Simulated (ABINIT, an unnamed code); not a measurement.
Planning a run of ABINIT 10.8.3 on GeAs (P-1). The input:

```
acell 3*1.0 Angstrom
rprim 
  3.787645495100 0.000000000000 -0.000000000000
  1.887995809900 8.255330225300 -0.000000000000
  0.004395107100 2.585359064700 9.476720367000
ntypat 2
znucl 32 33
natom 12
typat 1 1 1 1 1 1 2 2 2 2 2 2
xred 
  0.260120580000 0.479682530000 0.209101050000
  0.739879420000 0.520317470000 0.790898950000
  0.368224670000 0.261565110000 0.080830180000
  0.631775330000 0.738434890000 0.919169820000
  0.931813580000 0.135015620000 0.409409910000
  0.068186420000 0.864984380000 0.590590090000
  0.662321930000 0.675741020000 0.177518430000
  0.337678070000 0.324258980000 0.822481570000
  0.960767890000 0.074929880000 0.174375210000
  0.039232110000 0.925070120000 0.825624790000
  0.346341840000 0.306570800000 0.453004340000
  0.653658160000 0.693429200000 0.546995660000
pp_dirpath "pseudos"
pseudos "Ge.upf, As.upf"
ecut 56
ngkpt 4 1 1
nshiftk 1
shiftk 0 0 0
kptopt 1
chksymbreak 0
istwfk *1
occopt 1
irdwfk 1
optdriver 4
nband 201
gwcalctyp 0
ecutsigx 56
symsigma 1
nkptgw 2
kptgw 
  0.2500000000 0.0000000000 0.0000000000
  0.0000000000 0.0000000000 0.0000000000
bdgw 
  134 137
  134 137
ecuteps 3.6
irdscr 1
ppmodel 2
indata_prefix "in"
outdata_prefix "out"
tmpdata_prefix "tmp"
```

```sh
OMP_NUM_THREADS=1 mpirun -n 4 abinit run.abi > log
```

**Question.** How long will it take on 4 MPI ranks of Arm Neoverse V2, shared host, and how much memory?

It took 38 s; on shared hardware allow 19 s to 76 s. Peak host memory was 5.9 GiB.

[Paths, hosts, dates, memory and timing lines, banners, echoed tables and standing remarks are left out of the program output.]

[Logs are printed without paths, hosts, clocks, repeated set-up lines and the standing remarks that a program may print on its own settings, such as how far it seeks lower states.]

[Runs of the session that timed out or met a known fault of the program may be left out.]

[Hosts, paths, dates, database ids (printed as entryN), source tags and the programs' standing remarks are cut or masked in the printed files.]

[G0W0 gaps are taken among the corrected bands and points alone; a level outside them can change the order at an edge.]

[Where the unnamed code stands beside ABINIT at settings called matched, ABINIT's density can come from a denser mesh and the files from another edition; pairs whose starting gaps differed by over 0.03 eV were left out, so agreement reads better than it is.]
